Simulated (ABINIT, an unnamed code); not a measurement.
TlCl (Pm-3m), treated twice.

The database entry behind the starting cell differs from later determinations by our own check (0.1 to 0.3 % short, probably kX units), so it need not match the best structure at ambient conditions.

```cif
data_structure
_symmetry_space_group_name_H-M 'P 1'
_symmetry_Int_Tables_number 1
_cell_length_a 3.8340
_cell_length_b 3.8340
_cell_length_c 3.8340
_cell_angle_alpha 90.000
_cell_angle_beta 90.000
_cell_angle_gamma 90.000
_cell_volume 56.36
loop_
_atom_site_label
_atom_site_type_symbol
_atom_site_fract_x
_atom_site_fract_y
_atom_site_fract_z
_atom_site_occupancy
Tl1 Tl 0.00000 0.00000 0.00000 1
Cl2 Cl 0.50000 0.50000 0.50000 1
```

The cell and positions come from the Crystallography Open Database and are kept as given unless a step says otherwise. Spin-orbit coupling is left out unless a run names it.

The first (ABINIT, G0W0 on PBE, norm-conserving files, 4×4×4 mesh, 82 bands, screening to 141.5 eV, Godby-Needs plasmon pole) moved the gap on the mesh from 2.08 eV to 3.22 eV.

Q: What gap does the second give (unnamed code, G0W0 on PBE, norm-conserving files, 4×4×4 mesh, 82 bands, screening to 141.5 eV, contour deformation)?

3.22 eV, that is −0.003 eV from the first. These two treatments agree here; that need not hold for other pole counts or grids.

In the G0W0 run levels were corrected at 2 k points alone, so a gap called «on the mesh» is the least over those, and an edge elsewhere would be missed.

The 4×4×4 mesh is coarse for this cell (its supercell is 15 Å along the shortest edge). The RPA ε∞ on it, from the PBE start, is 5.52; such meshes misread the long-range screening, most where the gap is narrow.

Wall times in the study that this comes from, which may hold more runs than are used here (PBE, TlCl, 2 atoms), on shared hosts:

| program | run | k-mesh | cutoff | bands | empty bands | screening cutoff | frequencies | hardware | wall time |
| --- | --- | --- | --- | --- | --- | --- | --- | --- | --- |
| unnamed code | G0W0 | 4×4×4 | 925.2 eV | – | 68 | 141.5 eV | contour deformation | 4 threads of Arm Neoverse V1 | 7.4 s |

Each time is that of one step. Some steps read the files of earlier runs, which need not all be listed here.

[Paths, hosts, dates, memory and timing lines, banners, echoed tables and standing remarks are left out of the program output.]

[Logs are printed without paths, hosts, clocks, repeated set-up lines and the standing remarks that a program may print on its own settings, such as how far it seeks lower states.]

[Runs of the session that timed out or met a known fault of the program may be left out.]

[Hosts, paths, dates, database ids (printed as entryN), source tags and the programs' standing remarks are cut or masked in the printed files.]

[G0W0 gaps are taken among the corrected bands and points alone; a level outside them can change the order at an edge.]

[Where the unnamed code stands beside ABINIT at settings called matched, ABINIT's density can come from a denser mesh and the files from another edition; pairs whose starting gaps differed by over 0.03 eV were left out, so agreement reads better than it is.]
